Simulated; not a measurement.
# H_i (bond centre, by N) (+1) in a 54-atom cell of GaN (F-43m), part 2 of 2

Aim: the structure, spin and electronic states of H_i (bond centre, by N) in GaN (F-43m) with charge +1. The model is a cell of 54 host atoms with 1 H put in.

Plane-wave PAW DFT, r2SCAN; relaxation and single points of a defect supercell at fixed charge in a uniform background.

So far: Set-up; Geometry, r2SCAN.

## (3) Levels and charges at this geometry

Level of this step: plane-wave PAW DFT, r2SCAN; single point of a charged defect supercell on the structure relaxed with r2SCAN.

This run also reports how far each state near the gap is spread.

File qp1.point/input.yaml:

```yaml
crystal:
  checkpoint: "../qp1.relax.run"
  host: checkpoint
total_charge: 1
basis:
  ecutwfc: 500
  xc_grid: 2
hamiltonian:
  xc: r2scan
kpoints:
  mp_grid: { grid: [2, 2, 2], shift: [0.5, 0.5, 0.5] }
scf:
  occupations: { method: fixed }
  max_iter: 80
output:
  forces: true
  eigenvalues: true
  charged_corrections:
    epsilon: 6.01
    static_epsilon: 10.56
    defect_position: [0.375, 0.541667, 0.375]
  eigenstates: { localisation: true }
  populations: true
  band_densities: [{ bands: [v1, v1] }, { bands: [c1, c1] }]
  write_density: true
  write_potential: true
  volumetric_format: npy
checkpoint:
  read: "../qp1.relax.run"
  write: "../qp1.point.run"
  compress: false
  write_wavefunctions: false
  write_every: 100000
```

Command:

```bash
dft run input.yaml --threads 4 --pin off --max-ram 7536MiB --backend cpu --events-out ev --progress --plain --runs-dir out
```

Numbers of over 12 decimals in the logs are rounded to 6 here.

What it wrote:

```text
[...]
Warning: the atoms were moved onto the symmetric positions of the space group found under crystal.symmetry.tolerance 1.0e-5 (fractional; [...]
Warning: checkpoint.read: the run can stay near the saved state's solution: 1 site(s) moved relative to the saved geometry (max |Δs| = 4.798e-6 fractional); [...]
crystal.checkpoint: the structure is that of <dir>, a `relax` run, at its step 14: its result, under r2scan at a charge of 1 e; 55 atoms read, 0 with a starting moment; crystal.structure_sha256 for this input is
[...]
Crystal: 55 atoms, lattice volume = 614.323 Å³
Basis set: ecut = 500 eV, 15593 PW (Γ), exchange–correlation on 144×144×144 points (8 copies of the dense FFT grid, shifted against one another)
Bands: 298, of which v1, the nominal top of the filled ones, is band 243 counted from 1 (242 counted from 0)
Symmetry: 2 space group operations
[...]
k-points: 3 of 8 (time reversal used)
[...]
SCF iter   3: F=-112787.631563 eV  HF=-112787.631563 eV  |F-HF|=2.42e-9  |Δ(HF+E_count)|=   6.90e-9  Δρ=6.66e-7  dr2=2.43e-9  dr2_τ=2.69e-10  ethr=2.63e-12  ⟨swp⟩=5.7  Hψ=5093  notcnv=0
SCF 1 converged in 3 iterations: F = -112787.631563 eV  dr2 = 2.43e-9
[...]
SCF converged after 3 iterations
Free energy (F): -112787.631563 eV
[...]
Internal energy: -112787.631563 eV  (E = F + TS)
E sigma→0 (E₀):  -112787.631563 eV
Fermi energy:    9.405025 eV
[...]
--- Forces (eV/Å), atoms counted from 1 ---
  atom   1  Ga     0.00007310     0.00032371     0.00007310
  atom   2  N     -0.00012978    -0.00010309    -0.00012978
  [... 13 atoms left out ...]
  atom  16  N     -0.00024595     0.00049506     0.00022457
  [... 10 atoms left out ...]
  atom  27  Ga    -0.00150630    -0.00193988    -0.00150630
  atom  28  N      0.00057260     0.00017689     0.00057260
  atom  29  Ga    -0.00032007    -0.00015485    -0.00033559
  [... 2 atoms left out ...]
  atom  32  N      0.00022457     0.00049506    -0.00024595
  atom  33  Ga    -0.00042388     0.00012457    -0.00042388
  atom  34  N      0.00370915    -0.00129750     0.00370915
  [... 10 atoms left out ...]
  atom  45  Ga    -0.00033559    -0.00015485    -0.00032007
  atom  46  N     -0.00151135     0.00386079     0.00385460
  [... 8 atoms left out ...]
  atom  55  H      0.00038899     0.00116352     0.00038899
  max |Σ_I F_I| component: 7.08e-3 eV/Å
--- Charged-cell corrections in eV (Makov–Payne, q = +1.000 e, ε = 6.010 of the electrons, 10.560 with the ions) ---
[...]
E_corr1          = +0.407025  (monopole, q²α_M/2εL)
  F Makov-Payne    = n/a  (the rows are of the electrons' constant alone; dft place-levels tells what screens the charge)
[...]
--- Band table (eV) ---
[...]
[... further k-points left out ...]
--- Löwdin populations: 55 sites ---
  site symbol       q [e]
     0     Ga     12.1762
     1      N      5.7612
  [... 13 atoms left out ...]
    15      N      5.7619
  [... 10 atoms left out ...]
    26     Ga     12.1287
    27      N      5.7687
    28     Ga     12.1673
  [... 2 atoms left out ...]
    31      N      5.7619
    32     Ga     12.1673
    33      N      5.7676
  [... 10 atoms left out ...]
    44     Ga     12.1673
    45      N      5.7676
  [... 8 atoms left out ...]
    54      H      0.6799
  spilling = 0.002209 (of n_electrons = 486.000000)
--- Band densities, each state counted as filled ---
  window                                       electrons  max residual (eV)  cut levels
  bands: [v1, v1]                               2.000000             1.5e-9           1
  bands: [c1, c1]                               2.000000             9.7e-5           0
```

Run time: 67 s. Hardware: 4 threads of Arm Neoverse V1, shared host; peak memory 3.4 GiB; 4.4 min of CPU time.

From eigenstates.tsv, first k-point; energies on the run's zero. The participation number counts the atoms that a state is spread over, of 55; bands count from 0.

```csv
spin,band,energy (eV),occupation,participation,largest share on,share
both,237,8.694,2.00,30.2,N54,0.06
both,238,8.703,2.00,33.1,N12,0.04
both,239,8.942,2.00,36.5,N6,0.04
both,240,8.942,2.00,36.5,N14,0.04
both,241,9.405,2.00,34.0,N42,0.04
both,242,9.405,2.00,34.0,N8,0.04
both,243,12.266,0.00,53.8,Ga27,0.03
both,244,13.910,0.00,33.4,Ga27,0.11
both,245,14.061,0.00,47.8,N28,0.04
both,246,14.127,0.00,50.4,Ga33,0.04
both,247,14.127,0.00,50.4,Ga7,0.03
```

Under r2SCAN at the first k-point of a 2×2×2 shifted mesh, the highest filled state is spread over 34 of 55 atoms, and the lowest empty one, 2.86 eV above it, is spread over 54 of 55 atoms.

Valence electrons by atom (Löwdin), nearest atoms first, with the excess over far atoms of the same element, which can also hold differences between inequivalent host sites (the log counts sites from 0):

```csv
atom,distance from the centre (Å),electrons,excess
N28,0.93,5.769,0.008
Ga33,1.12,12.167,-0.007
H55,1.24,0.680,-
N34,2.43,5.768,0.006
N32,2.49,5.762,0.001
N16,2.49,5.762,0.001
Ga27,2.51,12.129,-0.046
Ga45,2.58,12.167,-0.007
```

Smooth density of the highest filled band in the bc plane at fractional x = 0.375, through the centre, with atoms of Ga and N within 0.45 Å of it.

Ten steps, logarithmic in the rise over the least value, from '0' (0.000 Å⁻³) to '9' (0.067 Å⁻³), each cell a mean:
```
410133214410123214410123214
210001101210000001211001001
332100012332100012443100012
565310013565310013566420013
578741002578742002589742002
258963100258974200268974200
014775211005886310015885310
201454323102465324201465324
410123212200133214410133214
211001100000001111211001101
343100001232100013443100012
566420001355310013566420013
479742000257642002589742001
258863100025763100268964100
003675210001564200004775310
201354223100233201101455324
410122213300011102310133214
211000001210000001210001001
443100002332100012332100013
576420012455310013565310013
589852001468742002478641002
269974200247974200258974100
015886310004786310015875310
202465324201455324201455324
```
Columns run along b (9.5 Å), rows up along c (9.5 Å). Atoms in or near the plane, at fractional coordinates: Ga at (0.00, 0.00), N at (0.08, 0.08), Ga at (0.00, 0.33), N at (0.09, 0.42), Ga at (0.00, 0.67), N at (0.08, 0.75), Ga at (0.33, 0.00), N at (0.42, 0.08), Ga at (0.33, 0.33), N at (0.42, 0.42), Ga at (0.32, 0.68), N at (0.42, 0.75), Ga at (0.67, 0.00), N at (0.75, 0.08) and more.

Smooth density of the lowest empty band in the bc plane at fractional x = 0.375, through the centre, with atoms of Ga and N within 0.45 Å of it.

Values in units of 1e-2 Å⁻³, 13 rows by 16 columns, each cell a mean:
```
0.2 0.3 0.2 0.2 0.4 0.3 0.6 0.4 0.2 0.3 0.2 0.3 0.2 0.1 0.2 0.2
0.2 0.2 0.2 0.3 0.2 0.2 0.4 0.3 0.3 0.3 0.1 0.2 0.2 0.2 0.2 0.1
0.6 2.3 0.8 0.2 0.2 0.3 2.6 1.5 0.1 0.2 0.1 1.3 1.8 0.2 0.2 0.1
0.2 1.4 1.7 0.2 0.3 0.2 1.0 2.0 0.4 0.2 0.2 0.4 1.8 0.9 0.2 0.3
0.2 0.2 0.1 0.1 0.3 0.3 0.3 0.2 0.1 0.2 0.2 0.2 0.2 0.1 0.2 0.2
0.2 0.2 0.2 0.3 0.3 0.1 0.2 0.3 0.4 0.3 0.2 0.2 0.2 0.2 0.3 0.3
0.4 1.5 0.5 0.4 0.5 0.2 1.8 1.2 0.3 0.4 0.1 1.0 1.0 0.2 0.4 0.3
0.3 2.7 3.1 0.3 1.2 0.8 1.2 3.2 0.6 0.3 0.3 0.9 3.2 1.1 0.3 0.6
0.3 0.3 0.7 0.2 0.7 0.9 1.0 0.4 0.2 0.2 0.4 0.2 0.4 0.4 0.2 0.3
0.3 0.4 0.2 0.2 0.3 0.5 1.1 0.8 0.4 0.3 0.3 0.3 0.3 0.2 0.2 0.3
0.4 0.6 0.2 0.2 0.1 0.3 1.2 0.4 0.3 0.3 0.1 0.5 0.4 0.2 0.3 0.1
0.5 2.9 1.5 0.2 0.3 0.3 3.0 3.0 0.3 0.3 0.1 1.3 3.0 0.6 0.2 0.2
0.2 0.6 1.0 0.2 0.4 0.3 0.3 0.9 0.3 0.2 0.2 0.2 0.9 0.6 0.1 0.3
```
Columns run along b (9.5 Å), rows up along c (9.5 Å). Atoms in or near the plane, at fractional coordinates: Ga at (0.00, 0.00), N at (0.08, 0.08), Ga at (0.00, 0.33), N at (0.09, 0.42), Ga at (0.00, 0.67), N at (0.08, 0.75), Ga at (0.33, 0.00), N at (0.42, 0.08), Ga at (0.33, 0.33), N at (0.42, 0.42), Ga at (0.32, 0.68), N at (0.42, 0.75), Ga at (0.67, 0.00), N at (0.75, 0.08) and more.

Electrostatic potential energy in the bc plane at fractional x = 0.375, through the centre, with atoms of Ga and N within 0.45 Å of it. With pseudopotentials it is smooth inside the atoms' cores, unlike the true potential.

Ten even steps from '_' (-34 eV) to '@' (13 eV), each cell a mean:
```
====##@@@@@@##++======**@@@@@@##++====++##@@@@@@##++==
==++**%%@@@@@@##++==++**%%@@@@@@##++==++**%%@@@@@@##++
##**##@@@@@@@@@@%%##**##@@@@@@@@@@%%##**##@@@@@@@@@@%%
%%####@@@@@@@@@@@@@@####@@@@@@@@@@@@@@##%%@@@@@@@@@@@@
%%--..==@@@@@@@@@@%%--..==@@@@@@@@@@%%--..++@@@@@@@@@@
%%==____++%%##**##%%==____++%%%%##%%%%==____++%%%%##%%
**##==::++##++====**##==..==%%**++++**##==..==%%**++++
==**%%%%%%%%**======**%%%%%%%%**======**%%%%%%%%**====
==++##@@@@@@##++====++##@@@@@@##++====++##@@@@@@##++==
==++**@@@@@@@@%%**++++##@@@@@@@@##++==++**%%@@@@@@##++
####%%@@@@@@@@@@@@%%%%%%@@@@@@@@@@%%##**##@@@@@@@@@@%%
@@####@@@@@@@@@@@@@@####%%@@@@@@@@@@@@##%%@@@@@@@@@@@@
%%==..==%%@@@@@@@@@@++..::##@@@@@@@@%%--..==@@@@@@@@@@
%%++____++%%%%##%%@@##..__--%%%%%%%%%%==____++%%%%##%%
**##++::==##**++++**%%##==++%%##++++**##==..==%%**++++
==++%%%%%%%%**======**%%@@@@@@##++====**%%%%%%%%**====
====**@@@@@@##++======##@@@@@@%%++======**@@@@@@##++==
==++**%%@@@@@@##++====**%%@@@@@@##++====++%%@@@@@@##++
##**##@@@@@@@@@@%%****##@@@@@@@@@@%%****##%%@@@@@@@@%%
@@####@@@@@@@@@@@@%%####@@@@@@@@@@@@@@####@@@@@@@@@@@@
%%--..==@@@@@@@@@@%%--..==%%@@@@@@@@%%==..++@@@@@@@@@@
%%==____++%%%%##%%%%++____++%%%%##%%%%==____++%%%%##%%
**##==..==%%**++++**##++::==%%**++++**##==..==%%**++++
==**%%%%%%%%**======++%%%%%%%%**======**%%%%%%%%**====
```
Columns run along b (9.5 Å; values clipped at the 3rd and 97th percentile), rows up along c (9.5 Å). Atoms in or near the plane, at fractional coordinates: Ga at (0.00, 0.00), N at (0.08, 0.08), Ga at (0.00, 0.33), N at (0.09, 0.42), Ga at (0.00, 0.67), N at (0.08, 0.75), Ga at (0.33, 0.00), N at (0.42, 0.08), Ga at (0.33, 0.33), N at (0.42, 0.42), Ga at (0.32, 0.68), N at (0.42, 0.75), Ga at (0.67, 0.00), N at (0.75, 0.08) and more.

## (4) A twin run

The first relaxation is repeated from another random start, with a change in its input.

File qp1.try0/input.yaml:

```yaml
crystal:
  lattice:
    - [0.0, 6.7471812, 6.7471812]
    - [6.7471812, 0.0, 6.7471812]
    - [6.7471812, 6.7471812, 0.0]
  atoms:
    - { symbol: Ga, position: [0.0, 0.0, 0.0] }
    - { symbol: "N", position: [0.08333333, 0.08333333, 0.08333333] }
    - { symbol: Ga, position: [0.0, 0.0, 0.33333333] }
    - { symbol: "N", position: [0.08333333, 0.08333333, 0.41666667] }
    - { symbol: Ga, position: [0.0, 0.0, 0.66666667] }
    - { symbol: "N", position: [0.08333333, 0.08333333, 0.75] }
    - { symbol: Ga, position: [0.0, 0.33333333, 0.0] }
    - { symbol: "N", position: [0.08333333, 0.41666667, 0.08333333] }
    - { symbol: Ga, position: [0.0, 0.33333333, 0.33333333] }
    - { symbol: "N", position: [0.08333333, 0.41666667, 0.41666667] }
    - { symbol: Ga, position: [0.0, 0.33333333, 0.66666667] }
    - { symbol: "N", position: [0.08333333, 0.41666667, 0.75] }
    - { symbol: Ga, position: [0.0, 0.66666667, 0.0] }
    - { symbol: "N", position: [0.08333333, 0.75, 0.08333333] }
    - { symbol: Ga, position: [0.0, 0.66666667, 0.33333333] }
    - { symbol: "N", position: [0.08333333, 0.75, 0.41666667] }
    - { symbol: Ga, position: [0.0, 0.66666667, 0.66666667] }
    - { symbol: "N", position: [0.08333333, 0.75, 0.75] }
    - { symbol: Ga, position: [0.33333333, 0.0, 0.0] }
    - { symbol: "N", position: [0.41666667, 0.08333333, 0.08333333] }
    - { symbol: Ga, position: [0.33333333, 0.0, 0.33333333] }
    - { symbol: "N", position: [0.41666667, 0.08333333, 0.41666667] }
    - { symbol: Ga, position: [0.33333333, 0.0, 0.66666667] }
    - { symbol: "N", position: [0.41666667, 0.08333333, 0.75] }
    - { symbol: Ga, position: [0.33333333, 0.33333333, 0.0] }
    - { symbol: "N", position: [0.41666667, 0.41666667, 0.08333333] }
    - { symbol: Ga, position: [0.33333333, 0.33333333, 0.33333333] }
    - { symbol: "N", position: [0.41666667, 0.41666667, 0.41666667] }
    - { symbol: Ga, position: [0.33333333, 0.33333333, 0.66666667] }
    - { symbol: "N", position: [0.41666667, 0.41666667, 0.75] }
    - { symbol: Ga, position: [0.33333333, 0.66666667, 0.0] }
    - { symbol: "N", position: [0.41666667, 0.75, 0.08333333] }
    - { symbol: Ga, position: [0.33333333, 0.66666667, 0.33333333] }
    - { symbol: "N", position: [0.41666667, 0.75, 0.41666667] }
    - { symbol: Ga, position: [0.33333333, 0.66666667, 0.66666667] }
    - { symbol: "N", position: [0.41666667, 0.75, 0.75] }
    - { symbol: Ga, position: [0.66666667, 0.0, 0.0] }
    - { symbol: "N", position: [0.75, 0.08333333, 0.08333333] }
    - { symbol: Ga, position: [0.66666667, 0.0, 0.33333333] }
    - { symbol: "N", position: [0.75, 0.08333333, 0.41666667] }
    - { symbol: Ga, position: [0.66666667, 0.0, 0.66666667] }
    - { symbol: "N", position: [0.75, 0.08333333, 0.75] }
    - { symbol: Ga, position: [0.66666667, 0.33333333, 0.0] }
    - { symbol: "N", position: [0.75, 0.41666667, 0.08333333] }
    - { symbol: Ga, position: [0.66666667, 0.33333333, 0.33333333] }
    - { symbol: "N", position: [0.75, 0.41666667, 0.41666667] }
    - { symbol: Ga, position: [0.66666667, 0.33333333, 0.66666667] }
    - { symbol: "N", position: [0.75, 0.41666667, 0.75] }
    - { symbol: Ga, position: [0.66666667, 0.66666667, 0.0] }
    - { symbol: "N", position: [0.75, 0.75, 0.08333333] }
    - { symbol: Ga, position: [0.66666667, 0.66666667, 0.33333333] }
    - { symbol: "N", position: [0.75, 0.75, 0.41666667] }
    - { symbol: Ga, position: [0.66666667, 0.66666667, 0.66666667] }
    - { symbol: "N", position: [0.75, 0.75, 0.75] }
    - { symbol: H, position: [0.375, 0.541667, 0.375] }
  host:
    repeats: [3, 3, 3]
    atoms:
      - { symbol: Ga, position: [0.0, 0.0, 0.0] }
      - { symbol: "N", position: [0.25, 0.25, 0.25] }
total_charge: 1
basis:
  ecutwfc: 500
  xc_grid: 2
hamiltonian:
  xc: r2scan
kpoints:
  mp_grid: { grid: [2, 2, 2], shift: [0.5, 0.5, 0.5] }
scf:
  occupations: { method: fixed }
  max_iter: 80
output:
  forces: true
  charged_corrections:
    epsilon: 6.01
    static_epsilon: 10.56
    defect_position: [0.375, 0.541667, 0.375]
relax:
  f_tol: 0.02
  max_steps: 40
  random_displacement: { amplitude: 0.05, seed: 4895 }
  constraints:
    - { sites: [0, 1, 2, 3, 4, 5, 6, 7, 8, 10, 12, 13, 17, 18, 19, 20, 21, 22, 23, 24, 35, 36, 37, 38, 39, 40, 41, 42, 46, 47, 49, 51, 52, 53], fix: xyz }
```

What it wrote:

```text
[...]
Crystal: 55 atoms, lattice volume = 614.323 Å³
Basis set: ecut = 500 eV, 15593 PW (Γ), exchange–correlation on 144×144×144 points (8 copies of the dense FFT grid, shifted against one another)
Bands: 298, of which v1, the nominal top of the filled ones, is band 243 counted from 1 (242 counted from 0)
Symmetry: 1 space group operations
k-points: 4 of 8 (time reversal used)
[...]
SCF iter   1: F=—  HF=-112778.953155 eV  |F-HF|=—  |Δ(HF+E_count)|=         —  Δρ=2.27e-2  dr2=1.75e0  dr2_τ=2.60e0  ethr=1.77e-3  ⟨swp⟩=5.0  Hψ=4095  notcnv=0  defer=211
[...]
SCF iter   7: F=-112779.167811 eV  HF=-112779.167811 eV  |F-HF|=4.99e-7  |Δ(HF+E_count)|=   7.84e-6  Δρ=3.50e-5  dr2=6.60e-6  dr2_τ=6.46e-7  ethr=2.06e-9  ⟨swp⟩=5.0  Hψ=4235  notcnv=0
SCF 1 converged in 7 iterations: F = -112779.167811 eV  dr2 = 6.60e-6
[...]
relax step   1: F+E_penalty+E_count = -112779.16781072 eV  Δ(F+E_penalty+E_count) = +0.000e0 eV  max|allowed force component| = 2.118e1 eV/Å  Δτ_max = 0.0000 Å  (7 SCF iters, dr2 threshold 1.00e-5 eV, accepted)
[...]
relax step   2: F+E_penalty+E_count = -112784.32799148 eV  Δ(F+E_penalty+E_count) = -5.160e0 eV  max|allowed force component| = 9.128e0 eV/Å  Δτ_max = 0.1128 Å  (6 SCF iters, dr2 threshold 1.00e-4 eV, accepted)
[...]
relax step   5: F+E_penalty+E_count = -112787.37571589 eV  Δ(F+E_penalty+E_count) = -2.320e-2 eV  max|allowed force component| = 5.160e-1 eV/Å  Δτ_max = 0.1624 Å  (5 SCF iters, dr2 threshold 1.45e-5 eV, accepted)
[...]
atom  28  N     -0.00279908     0.00152256    -0.00179655
  atom  29  Ga    -0.00146655    -0.00262785     0.00244292
  [... 2 atoms left out ...]
  atom  32  N     -0.00016346    -0.00035999     0.00005226
  atom  33  Ga    -0.00229947     0.00240901    -0.00393293
  atom  34  N      0.00045814     0.00018045     0.00007500
  [... 10 atoms left out ...]
  atom  45  Ga     0.00084266    -0.00097447    -0.00106191
  [... 5 atoms left out ...]
  atom  51  Ga     0.00121066    -0.00123471    -0.00011044
  [... 3 atoms left out ...]
  atom  55  H     -0.00336236     0.00315670     0.00252429
  max |Σ_I F_I| component: 1.53e-3 eV/Å
[...]
E_corr1          = +0.214230  (monopole, in the medium of both constants, with the held ions' static answer)
[...]
--- Band table (eV) ---
[...]
[... further k-points left out ...]
--- Relaxed structure (12 steps of the walk, 12 accepted, 0 SCFs on fresh bases) ---
  F+E_penalty+E_count = -112787.60729348 eV   max|allowed force component| = 3.933e-3 eV/Å
  atoms:
    - { symbol: Ga, position: [-1.1111112073343546e-9, 0.0, -1.1111112073343543e-9] }
    - { symbol: N, position: [0.083333, 0.08333333, 0.083333] }
    [... 13 atoms left out ...]
    - { symbol: N, position: [0.084611, 0.749880, 0.416087] }
    [... 10 atoms left out ...]
    - { symbol: Ga, position: [0.332735, 0.326428, 0.323651] }
    - { symbol: N, position: [0.397358, 0.424295, 0.422477] }
    - { symbol: Ga, position: [0.332723, 0.326436, 0.683838] }
    [... 2 atoms left out ...]
    - { symbol: N, position: [0.418163, 0.751275, 0.080056] }
    - { symbol: Ga, position: [0.333772, 0.684605, 0.324141] }
    - { symbol: N, position: [0.418156, 0.751276, 0.417178] }
    [... 10 atoms left out ...]
    - { symbol: Ga, position: [0.676407, 0.329761, 0.330254] }
    [... 5 atoms left out ...]
    - { symbol: Ga, position: [0.667786, 0.668118, 0.332098] }
    [... 3 atoms left out ...]
    - { symbol: H, position: [0.264709, 0.467368, 0.467255] }
[key lines of the parts left out:]
SCF converged after 2 iterations
Free energy (F): -112787.607294 eV
Fermi energy:    9.410552 eV
```

The job ended after 10 min (4 threads; peak memory 4.7 GiB).

The run converged with other settings, drawn as a test and not checked for convergence; the results below rest on the first set.

What was changed: neighbours alone relax (within 3.6 A).

Its energy stands 0.024 eV above that of the sound run.

From the caveats of place-levels on the r2SCAN run of this state at a 2×2×2 shifted mesh, each cut to its opening words:

- charge +1: it parts from the run at its places by a charge that spreads by about 2.6 Å along one vector (1.3 Å or more is wide), by its potential at epsilon 6.01, taken [...]
- charge +1: the far atoms show a dipole or second moment of the defect's charge, for which the correction takes or leaves out 0.051 eV: further moments aren't read, and [...]
- charge +1: its displacements don't fall off away from the defect: farther atoms stand 0.012 Å off the host's places

## (5) Outcome

| Property | Result |
| --- | --- |
| charge | +1 |
| total moment | none, the run has no spin polarisation |
| energy gained in the first finished relaxation of this state as set up | 11.25 eV, from the start as set up |
| largest displacement from the places given at the start | 1.23 Å |
| neighbours of H55 | N 1.03, Ga 2.06, Ga 2.06, Ga 2.06, N 2.31, N 2.32, N 2.32 Å |
| highest filled state at the first k-point | spread over 34 of 55 atoms |
| lowest empty state at the first k-point | 2.86 eV above it, spread over 54 of 55 atoms |

At charge +1 the cell relaxes by 11.25 eV from its start (a figure that depends in part on that start) in its first finished relaxation; after the last one (r2SCAN) atoms stand up to 1.23 Å from the places given at the start; at the first k-point the highest filled state is spread over 34 of 55 atoms and the lowest empty one lies 2.86 eV above it. place-levels (r2SCAN) holds charge +1 at 0 μB, and puts (+1/0) at 2.68 eV (with band filling) (no change of the lowest state) above the valence top, with a gap of 2.17 eV. The energy fell by 11.254 eV from the randomly displaced start; against the sites as typed, H55 ends farthest off, by 1.23 Å, once the mean shift is taken out. H55 ends 1.24 Å from where it was put, so the defect's name tells the start alone. Against a neutral run at the same places, place-levels reads the difference in charge as wide (2.59 Å where it is widest against the cell, wide from 1.35 Å); the carrier so read can be that of either run. What this leaves open: r2SCAN makes the gap too small and tends to spread out bound carriers.

[Logs are printed without paths, hosts, clocks, repeated set-up lines and the standing remarks that a program may print on its own settings, such as how far it seeks lower states.]

[Hosts, paths, dates, database ids (printed as entryN), source tags and the programs' standing remarks are cut or masked in the printed files.]

[A defect's name tells the site on which it was built; relaxed atoms can leave that site.]

[For some hosts the program warned that the k-mesh of the response run may be too coarse for force constants and the static dielectric constant; such warnings are not shown here.]
